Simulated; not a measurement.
# Sc2Si2O7 (C2/m): the host for defect calculations, part 2 of 3

Before any defect goes in: Sc2Si2O7 (C2/m) at rest, and how it screens a charge.

Plane-wave PAW DFT, PBEsol; relaxation of the host's cell and atoms; PAW set soft_1 (the session's first sound run).

So far: Set-up; Host cell relaxation.

## Step 3: Dielectric tensors of the host

The response to a uniform electric field gives the electronic dielectric tensor.

This step: plane-wave PAW DFPT, PBEsol; dielectric tensors, Born charges and zone-centre modes of the host; PAW set soft_1.

Contents of eps/input.yaml:

```yaml
crystal:
  lattice:
    - [3.240027834, -4.245038417, -0.0006052305]
    - [3.240027834, 4.245038417, -0.0006052305]
    - [-1.028391395, 0.0, 4.581841582]
  atoms:
    - { symbol: Sc, position: [0.3095442473, 0.6904557527, 0.0] }
    - { symbol: Sc, position: [0.6904557527, 0.3095442473, 0.0] }
    - { symbol: Si, position: [0.2261497153, 0.2261497153, 0.4072821516] }
    - { symbol: Si, position: [0.7738502847, 0.7738502847, 0.5927178484] }
    - { symbol: O, position: [0.9223806951, 0.6047173413, 0.7881258517] }
    - { symbol: O, position: [0.3952826587, 0.0776193049, 0.2118741483] }
    - { symbol: O, position: [0.0776193049, 0.3952826587, 0.2118741483] }
    - { symbol: O, position: [0.6047173413, 0.9223806951, 0.7881258517] }
    - { symbol: O, position: [0.0, 0.0, 0.5] }
    - { symbol: O, position: [0.6030639833, 0.6030639833, 0.2785609209] }
    - { symbol: O, position: [0.3969360167, 0.3969360167, 0.7214390791] }
basis:
  ecutwfc: 420
hamiltonian:
  xc: pbesol
  pseudopotentials: { kind: paw, paw: { folder: soft_1 }, xc_functional: pbe }
kpoints:
  mp_grid: { grid: [5, 5, 5] }
scf:
  occupations: { method: fixed }
  max_iter: 100
phonons:
  method: dfpt
  dielectric: true
  rigid_motions: translations
```

Started as:

```sh
> dft run input.yaml --threads 4 --pin off --max-ram 17899MiB --backend cpu --events-out ev --progress --plain --runs-dir out
```

Numbers of over 12 decimals in the logs are rounded to 6 here.

Output:

```text
[...]
Crystal: 11 atoms, lattice volume = 126.032 Å³
Basis set: ecut = 420 eV, 2445 PW (Γ), exchange–correlation on 72×72×64 points (8 copies of the dense FFT grid, shifted against one another)
Bands: 47, of which v1, the nominal top of the filled ones, is band 36 counted from 1 (35 counted from 0)
Symmetry: 4 space group operations
k-points: 63 of 125 (irreducible under 1 space group operation, time reversal used)
[...]
SCF iter   1: F=—  HF=-9412.900057 eV  |F-HF|=—  |Δ(HF+E_count)|=         —  Δρ=8.27e-2  dr2=1.21e1  ethr=3.10e-3  ⟨swp⟩=4.2  Hψ=10475  notcnv=0  defer=376
[...]
SCF iter  13: F=-9409.462285 eV  HF=-9409.462285 eV  |F-HF|=5.46e-12  |Δ(HF+E_count)|=  1.42e-10  Δρ=9.18e-8  dr2=1.08e-11  ethr=1.00e-12  ⟨swp⟩=14.8  Hψ=19069  notcnv=0
SCF 1 converged in 13 iterations: F = -9409.462285 eV  dr2 = 1.08e-11
[...]
NSCF: frozen V_eff on 10 k-points
DFPT response loops at Γ: preconditioner auto → none (the input reference at scf.mixing.eps_inf says where Resta's filter doesn't serve); β = 0.50; Broyden in place of MSR1
SCF converged after 13 iterations
Free energy (F): -9409.462285 eV
[...]
Internal energy: -9409.462285 eV  (E = F + TS)
E sigma→0 (E₀):  -9409.462285 eV
Fermi energy:    6.052681 eV
[...]
--- Band table (eV; the first three rows and the last of 63) ---
[...]
[... further k-points left out ...]
--- Phonons (Γ-DFPT): 15 representative perturbations + reference, on 63 of 125 k-points (Σ response iterations 60) ---
  k mesh reduced under 1 symmetry operation, with k and −k counted as one. Each operation leaves every solved perturbation unchanged. A smaller set is not considered because the run solves the response to a homogeneous field
  ASR residual: 3.512e-5 → 0.000e0 eV/Å²; symmetrization residual: 6.944e-6 eV/Å²
  ASR residual per site (eV/Å²): 2.15e-5 2.15e-5 1.04e-5 1.04e-5 3.51e-5 3.51e-5 3.51e-5 3.51e-5 2.56e-5 1.68e-5 1.68e-5
  Γ frequencies (cm⁻¹): 0.00 0.00 0.00 136.12 155.35 179.10 193.19 238.67 241.82 260.23 269.11 305.16 332.28 347.36 361.82 369.95 381.67 417.51 433.41 467.00 477.40 483.37 486.29 523.47 569.06 661.84 820.01 860.32 866.95 905.69 906.43 915.25 1129.22
  ε∞ (high-frequency dielectric tensor):
        3.731543    -0.000000     0.049729
       -0.000000     3.628557    -0.000000
        0.049729    -0.000000     3.427547
  ε⁰ (static dielectric tensor: ions relaxed, cell fixed):
       12.124408    -0.000000    -0.557431
       -0.000000     9.999440    -0.000000
       -0.557431    -0.000000     9.262825
  ε⁰ − ε∞ (ionic part):
        8.392865    -0.000000    -0.607160
       -0.000000     6.370883    -0.000000
       -0.607160    -0.000000     5.835279
  softest optical mode at Γ: 136.12 cm⁻¹; the repairs (sum rule, projections) moved no ω² at Γ by more than (2.16 cm⁻¹)²
  Born effective charges Z* (e; rows j = field, columns β = displacement):
    site 0:
         4.05843   -0.00000    0.14406
        -0.00000    3.92730   -0.00000
         0.20056   -0.00000    3.18071
    site 1:
         4.05843   -0.00000    0.14406
        -0.00000    3.92730   -0.00000
         0.20056   -0.00000    3.18071
    site 2:
         3.74090    0.00000   -0.03697
         0.00000    3.40966   -0.00000
        -0.16097   -0.00000    3.89591
    site 3:
         3.74090    0.00000   -0.03697
         0.00000    3.40966   -0.00000
        -0.16097   -0.00000    3.89591
    site 4:
        -2.23384    0.24496    0.09101
         0.31914   -2.25708    0.78583
         0.10367    0.73736   -1.82101
    site 5:
        -2.23384   -0.24496    0.09101
        -0.31914   -2.25708   -0.78583
         0.10367   -0.73736   -1.82101
    site 6:
        -2.23384    0.24496    0.09101
         0.31914   -2.25708    0.78583
         0.10367    0.73736   -1.82101
    site 7:
        -2.23384   -0.24496    0.09101
        -0.31914   -2.25708   -0.78583
         0.10367   -0.73736   -1.82101
    site 8:
        -3.30506   -0.00000    0.59617
        -0.00000   -1.21076    0.00000
         0.55154    0.00000   -1.49171
    site 9:
        -1.67911    0.00000   -0.58720
         0.00000   -2.21741    0.00000
        -0.52270    0.00000   -2.68874
    site 10:
        -1.67911    0.00000   -0.58720
[...]
Z* charge neutrality: 1.101e-5 e pre-enforcement
  k-mesh period / interband length: 23.5 Å / 1.12 Å = 21.05 at k = (0.0000, 0.0000, 0.0000), direct gap 4.913 eV — 14 or more, which is no proof of convergence
  optical modes at Γ without the LO–TO term, one row a degenerate level:
      ω (cm⁻¹)  modes    IR ((D/Å)²/amu)
[...]
optical modes at Γ + LO–TO along q̂ = [1.0000, 0.0000, 0.0000]:
      ω (cm⁻¹)  modes    IR ((D/Å)²/amu)
[...]
optical modes at Γ + LO–TO along q̂ = [0.0000, 1.0000, 0.0000]:
      ω (cm⁻¹)  modes    IR ((D/Å)²/amu)
[...]
optical modes at Γ + LO–TO along q̂ = [0.0000, 0.0000, 1.0000]:
      ω (cm⁻¹)  modes    IR ((D/Å)²/amu)
[...]
485.85      1            10.8151
        486.29      1             0.0000
        523.47      1             0.0000
        569.06      1             3.9233
        661.84      1             0.0000
        823.45      1             6.4222
        860.32      1            45.2715
        905.69      1             0.0000
        906.43      1             0.0000
        915.25      1             0.0000
       1019.45      1            64.4527
       1144.20      1            32.3379
```

Elapsed: 3.3 min, on 4 threads of Arm Neoverse V2, shared host; peak memory 1.8 GiB; 13 min of CPU time.

In the SCF lines HF is the Harris–Foulkes energy and dr2 the Hartree energy of the density residual, in eV; the loop may stop once dr2 is under the threshold and the program's other checks hold. Hψ counts applications of the Hamiltonian.

Electronic dielectric tensor:

```
3.73 0.00 0.05
0.00 3.63 0.00
0.05 0.00 3.43
```

Static dielectric tensor:

```
12.12  0.00 -0.56
 0.00 10.00  0.00
-0.56  0.00  9.26
```

The principal values of the electronic dielectric tensor are 3.42, 3.63 and 3.74. The principal values of the static dielectric tensor are 9.16, 10.00 and 12.23.

## Step 4: Defect free supercell relaxed in its symmetry

This cell, the one that will hold the defects, is built from the relaxed host. Its coarser k-points can move the atoms a little, so it is relaxed from the symmetric sites, as the reference for the test of stability.

This step: plane-wave PAW DFT, PBEsol; relaxation of the defect-free supercell in its symmetry; PAW set soft_1.

System of this step: Sc2Si2O7 (C2/m). The cell holds 44 atoms: 8 Sc, 8 Si and 28 O. Its edges and angles: a = 9.702 Å, b = 7.121 Å, c = 10.680 Å, α = 62.3°, β = 50.9°, γ = 77.1°.

Contents of pristine.symmetric/input.yaml:

```yaml
crystal:
  lattice:
    - [-1.028391395, 8.490076834, 4.581841582]
    - [5.451664273, 0.0, 4.5806311209]
    - [6.4800556679, 8.490076834, -0.0012104611]
  atoms:
    - { symbol: Sc, position: [0.3452278764, 0.6547721236, 0.3452278764] }
    - { symbol: Sc, position: [0.3452278764, 0.6547721236, 0.8452278764] }
    - { symbol: Sc, position: [0.8452278764, 0.1547721236, 0.3452278764] }
    - { symbol: Sc, position: [0.8452278764, 0.1547721236, 0.8452278764] }
    - { symbol: Sc, position: [0.1547721236, 0.8452278764, 0.1547721236] }
    - { symbol: Sc, position: [0.1547721236, 0.8452278764, 0.6547721236] }
    - { symbol: Sc, position: [0.6547721236, 0.3452278764, 0.1547721236] }
    - { symbol: Sc, position: [0.6547721236, 0.3452278764, 0.6547721236] }
    - { symbol: Si, position: [0.0905662182, 0.3167159334, 0.4094337818] }
    - { symbol: Si, position: [0.0905662182, 0.3167159334, 0.9094337818] }
    - { symbol: Si, position: [0.5905662182, 0.8167159334, 0.4094337818] }
    - { symbol: Si, position: [0.5905662182, 0.8167159334, 0.9094337818] }
    - { symbol: Si, position: [0.4094337818, 0.1832840666, 0.0905662182] }
    - { symbol: Si, position: [0.4094337818, 0.1832840666, 0.5905662182] }
    - { symbol: Si, position: [0.9094337818, 0.6832840666, 0.0905662182] }
    - { symbol: Si, position: [0.9094337818, 0.6832840666, 0.5905662182] }
    - { symbol: O, position: [0.4328725783, 0.3552532734, 0.4082957448] }
    - { symbol: O, position: [0.4328725783, 0.3552532734, 0.9082957448] }
    - { symbol: O, position: [0.9328725783, 0.8552532734, 0.4082957448] }
    - { symbol: O, position: [0.9328725783, 0.8552532734, 0.9082957448] }
    - { symbol: O, position: [0.4082957448, 0.8035784035, 0.4328725783] }
    - { symbol: O, position: [0.4082957448, 0.8035784035, 0.9328725783] }
    - { symbol: O, position: [0.9082957448, 0.3035784035, 0.4328725783] }
    - { symbol: O, position: [0.9082957448, 0.3035784035, 0.9328725783] }
    - { symbol: O, position: [0.0671274217, 0.1447467266, 0.0917042552] }
    - { symbol: O, position: [0.0671274217, 0.1447467266, 0.5917042552] }
    - { symbol: O, position: [0.5671274217, 0.6447467266, 0.0917042552] }
    - { symbol: O, position: [0.5671274217, 0.6447467266, 0.5917042552] }
    - { symbol: O, position: [0.0917042552, 0.6964215965, 0.0671274217] }
    - { symbol: O, position: [0.0917042552, 0.6964215965, 0.5671274217] }
    - { symbol: O, position: [0.5917042552, 0.1964215965, 0.0671274217] }
    - { symbol: O, position: [0.5917042552, 0.1964215965, 0.5671274217] }
    - { symbol: O, position: [0.25, 0.25, 0.25] }
    - { symbol: O, position: [0.25, 0.25, 0.75] }
    - { symbol: O, position: [0.75, 0.75, 0.25] }
    - { symbol: O, position: [0.75, 0.75, 0.75] }
    - { symbol: O, position: [0.3377484688, 0.9408124521, 0.1622515312] }
    - { symbol: O, position: [0.3377484688, 0.9408124521, 0.6622515312] }
    - { symbol: O, position: [0.8377484688, 0.4408124521, 0.1622515312] }
    - { symbol: O, position: [0.8377484688, 0.4408124521, 0.6622515312] }
    - { symbol: O, position: [0.1622515312, 0.5591875479, 0.3377484688] }
    - { symbol: O, position: [0.1622515312, 0.5591875479, 0.8377484688] }
    - { symbol: O, position: [0.6622515312, 0.0591875479, 0.3377484688] }
    - { symbol: O, position: [0.6622515312, 0.0591875479, 0.8377484688] }
basis:
  ecutwfc: 420
  xc_grid: 2
hamiltonian:
  xc: pbesol
  pseudopotentials: { kind: paw, paw: { folder: soft_1 }, xc_functional: pbe }
kpoints:
  mp_grid: { grid: [1, 1, 1] }
scf:
  occupations: { method: fermi_dirac, width: 0.01 }
  max_iter: 100
  lower_state_search: "off"
output:
  forces: true
relax:
  f_tol: 0.015
  max_steps: 60
  escape_saddle: false
checkpoint:
  write: "../pristine.symmetric.run"
  compress: false
  write_wavefunctions: false
  write_every: 100000
```

Output:

```text
[...]
Crystal: 44 atoms, lattice volume = 504.130 Å³
Basis set: ecut = 420 eV, 9861 PW (Γ), exchange–correlation on 144×96×144 points (8 copies of the dense FFT grid, shifted against one another)
Bands: 188, of which v1, the nominal top of the filled ones, is band 144 counted from 1 (143 counted from 0)
Symmetry: 16 space group operations
[...]
k-points: 1
[...]
SCF iter   1: F=—  HF=-37651.403633 eV  |F-HF|=—  |Δ(HF+E_count)|=         —  Δρ=8.30e-2  dr2=4.86e1  ethr=3.10e-3  ⟨swp⟩=6.0  Hψ=761  notcnv=0
[...]
SCF iter   8: F=-37637.548501 eV  HF=-37637.548500 eV  |F-HF|=1.24e-6  |Δ(HF+E_count)|=   5.85e-5  Δρ=1.75e-5  dr2=1.94e-6  ethr=1.95e-9  ⟨swp⟩=5.0  Hψ=619  notcnv=0
SCF 1 converged in 8 iterations: F = -37637.548501 eV  dr2 = 1.94e-6
[...]
relax step   1: F+E_penalty+E_count = -37637.54850148 eV  Δ(F+E_penalty+E_count) = +0.000e0 eV  max|allowed force component| = 5.824e-2 eV/Å  Δτ_max = 0.0000 Å  (8 SCF iters, dr2 threshold 5.63e-6 eV, accepted)
[...]
relax step   2: F+E_penalty+E_count = -37637.55151811 eV  Δ(F+E_penalty+E_count) = -3.017e-3 eV  max|allowed force component| = 2.901e-2 eV/Å  Δτ_max = 0.0061 Å  (5 SCF iters, accepted)
relax step   3: F+E_penalty+E_count = -37637.55220644 eV  Δ(F+E_penalty+E_count) = -6.883e-4 eV  max|allowed force component| = 1.518e-2 eV/Å  Δτ_max = 0.0025 Å  (5 SCF iters, accepted)
SCF iter   1: F=—  HF=-37637.552031 eV  |F-HF|=—  |Δ(HF+E_count)|=         —  Δρ=1.23e-4  dr2=8.28e-5  ethr=9.96e-8  ⟨swp⟩=4.0  Hψ=343  notcnv=0  defer=39
[...]
SCF iter   5: F=-37637.552253 eV  HF=-37637.552253 eV  |F-HF|=3.62e-9  |Δ(HF+E_count)|=   1.44e-9  Δρ=1.83e-6  dr2=1.71e-8  ethr=3.47e-11  ⟨swp⟩=4.0  Hψ=563  notcnv=0
SCF 4 converged in 5 iterations: F = -37637.552253 eV  dr2 = 1.71e-8
relax step   4: F+E_penalty+E_count = -37637.55225270 eV  Δ(F+E_penalty+E_count) = -4.626e-5 eV  max|allowed force component| = 8.852e-3 eV/Å  Δτ_max = 0.0010 Å  (5 SCF iters, accepted)
SCF converged after 5 iterations
Free energy (F): -37637.552253 eV
[...]
Internal energy: -37637.552253 eV  (E = F + TS)
E sigma→0 (E₀):  -37637.552253 eV
Fermi energy:    8.268833 eV
[...]
--- Forces (eV/Å), atoms counted from 1 ---
  atom   1  Sc     0.00000000    -0.00323903    -0.00000000
  atom   2  Sc     0.00000000    -0.00323903    -0.00000000
  atom   3  Sc     0.00000000    -0.00323903    -0.00000000
  atom   4  Sc     0.00000000    -0.00323903    -0.00000000
  atom   5  Sc    -0.00000000     0.00323903     0.00000000
  atom   6  Sc    -0.00000000     0.00323903     0.00000000
  atom   7  Sc    -0.00000000     0.00323903     0.00000000
  atom   8  Sc    -0.00000000     0.00323903     0.00000000
  atom   9  Si     0.00441007     0.00000000     0.00281688
  atom  10  Si     0.00441007     0.00000000     0.00281688
  atom  11  Si     0.00441007     0.00000000     0.00281688
  atom  12  Si     0.00441007     0.00000000     0.00281688
  atom  13  Si    -0.00441007    -0.00000000    -0.00281688
  atom  14  Si    -0.00441007    -0.00000000    -0.00281688
  atom  15  Si    -0.00441007    -0.00000000    -0.00281688
  atom  16  Si    -0.00441007    -0.00000000    -0.00281688
  atom  17  O      0.00007806     0.00885177    -0.00423157
  atom  18  O      0.00007806     0.00885177    -0.00423157
  atom  19  O      0.00007806     0.00885177    -0.00423157
  atom  20  O      0.00007806     0.00885177    -0.00423157
  atom  21  O     -0.00007806     0.00885177     0.00423157
  atom  22  O     -0.00007806     0.00885177     0.00423157
  atom  23  O     -0.00007806     0.00885177     0.00423157
  atom  24  O     -0.00007806     0.00885177     0.00423157
  atom  25  O     -0.00007806    -0.00885177     0.00423157
  atom  26  O     -0.00007806    -0.00885177     0.00423157
  atom  27  O     -0.00007806    -0.00885177     0.00423157
  atom  28  O     -0.00007806    -0.00885177     0.00423157
  atom  29  O      0.00007806    -0.00885177    -0.00423157
  atom  30  O      0.00007806    -0.00885177    -0.00423157
  atom  31  O      0.00007806    -0.00885177    -0.00423157
  atom  32  O      0.00007806    -0.00885177    -0.00423157
  atom  33  O     -0.00000000    -0.00000000    -0.00000000
  atom  34  O      0.00000000     0.00000000    -0.00000000
  atom  35  O      0.00000000    -0.00000000     0.00000000
  atom  36  O      0.00000000     0.00000000     0.00000000
  atom  37  O      0.00179405     0.00000000     0.00537955
  atom  38  O      0.00179405     0.00000000     0.00537955
  atom  39  O      0.00179405     0.00000000     0.00537955
  atom  40  O      0.00179405     0.00000000     0.00537955
  atom  41  O     -0.00179405    -0.00000000    -0.00537955
  atom  42  O     -0.00179405    -0.00000000    -0.00537955
  atom  43  O     -0.00179405    -0.00000000    -0.00537955
  atom  44  O     -0.00179405    -0.00000000    -0.00537955
  max |Σ_I F_I| component: 1.39e-17 eV/Å
--- Relaxed structure (4 steps of the walk, 4 accepted, 0 SCFs on fresh bases) ---
  F+E_penalty+E_count = -37637.55225270 eV   max|allowed force component| = 8.852e-3 eV/Å
  atoms:
    - { symbol: Sc, position: [0.345068, 0.654932, 0.345068] }
    - { symbol: Sc, position: [0.345068, 0.654932, 0.845068] }
    - { symbol: Sc, position: [0.845068, 0.154932, 0.345068] }
    - { symbol: Sc, position: [0.845068, 0.154932, 0.845068] }
    - { symbol: Sc, position: [0.154932, 0.845068, 0.154932] }
    - { symbol: Sc, position: [0.154932, 0.845068, 0.654932] }
    - { symbol: Sc, position: [0.654932, 0.345068, 0.154932] }
    - { symbol: Sc, position: [0.654932, 0.345068, 0.654932] }
    - { symbol: Si, position: [0.090500, 0.316509, 0.409500] }
    - { symbol: Si, position: [0.090500, 0.316509, 0.909500] }
    - { symbol: Si, position: [0.590500, 0.816509, 0.409500] }
    - { symbol: Si, position: [0.590500, 0.816509, 0.909500] }
    - { symbol: Si, position: [0.409500, 0.183491, 0.090500] }
    - { symbol: Si, position: [0.409500, 0.183491, 0.590500] }
    - { symbol: Si, position: [0.909500, 0.683491, 0.090500] }
    - { symbol: Si, position: [0.909500, 0.683491, 0.590500] }
    - { symbol: O, position: [0.432326, 0.355330, 0.408520] }
    - { symbol: O, position: [0.432326, 0.355330, 0.908520] }
    - { symbol: O, position: [0.932326, 0.855330, 0.408520] }
    - { symbol: O, position: [0.932326, 0.855330, 0.908520] }
    - { symbol: O, position: [0.408520, 0.803824, 0.432326] }
    - { symbol: O, position: [0.408520, 0.803824, 0.932326] }
    - { symbol: O, position: [0.908520, 0.303824, 0.432326] }
    - { symbol: O, position: [0.908520, 0.303824, 0.932326] }
    - { symbol: O, position: [0.067674, 0.144670, 0.091480] }
    - { symbol: O, position: [0.067674, 0.144670, 0.591480] }
    - { symbol: O, position: [0.567674, 0.644670, 0.091480] }
    - { symbol: O, position: [0.567674, 0.644670, 0.591480] }
    - { symbol: O, position: [0.091480, 0.696176, 0.067674] }
    - { symbol: O, position: [0.091480, 0.696176, 0.567674] }
    - { symbol: O, position: [0.591480, 0.196176, 0.067674] }
    - { symbol: O, position: [0.591480, 0.196176, 0.567674] }
    - { symbol: O, position: [0.25, 0.25, 0.250000] }
    - { symbol: O, position: [0.250000, 0.250000, 0.75] }
    - { symbol: O, position: [0.750000, 0.750000, 0.250000] }
    - { symbol: O, position: [0.75, 0.750000, 0.750000] }
    - { symbol: O, position: [0.338660, 0.940802, 0.161340] }
    - { symbol: O, position: [0.338660, 0.940802, 0.661340] }
    - { symbol: O, position: [0.838660, 0.440802, 0.161340] }
    - { symbol: O, position: [0.838660, 0.440802, 0.661340] }
    - { symbol: O, position: [0.161340, 0.559198, 0.338660] }
    - { symbol: O, position: [0.161340, 0.559198, 0.838660] }
    - { symbol: O, position: [0.661340, 0.059198, 0.338660] }
    - { symbol: O, position: [0.661340, 0.059198, 0.838660] }
```

The job ended after 5.7 s (4 threads; peak memory 0.67 GiB).

Relaxation path:

```
step  energy less that of the first step (eV)  largest force component (eV/Å)
   1                                   0.0000                          0.0582
   2                                  -0.0030                          0.0290
   3                                  -0.0037                          0.0152
   4                                  -0.0038                          0.0089
```

Forces are held to the 16 operations that the run works with; a distortion that breaks them can't arise in this run.

[end of part 2 of 3]

[Logs are printed without paths, hosts, clocks, repeated set-up lines and the standing remarks that a program may print on its own settings, such as how far it seeks lower states.]

[Hosts, paths, dates, database ids (printed as entryN), source tags and the programs' standing remarks are cut or masked in the printed files.]

[Runs of the host that timed out are not shown.]

[For some hosts the program warned that the k-mesh of the response run may be too coarse for force constants and the static dielectric constant; such warnings are not always shown.]
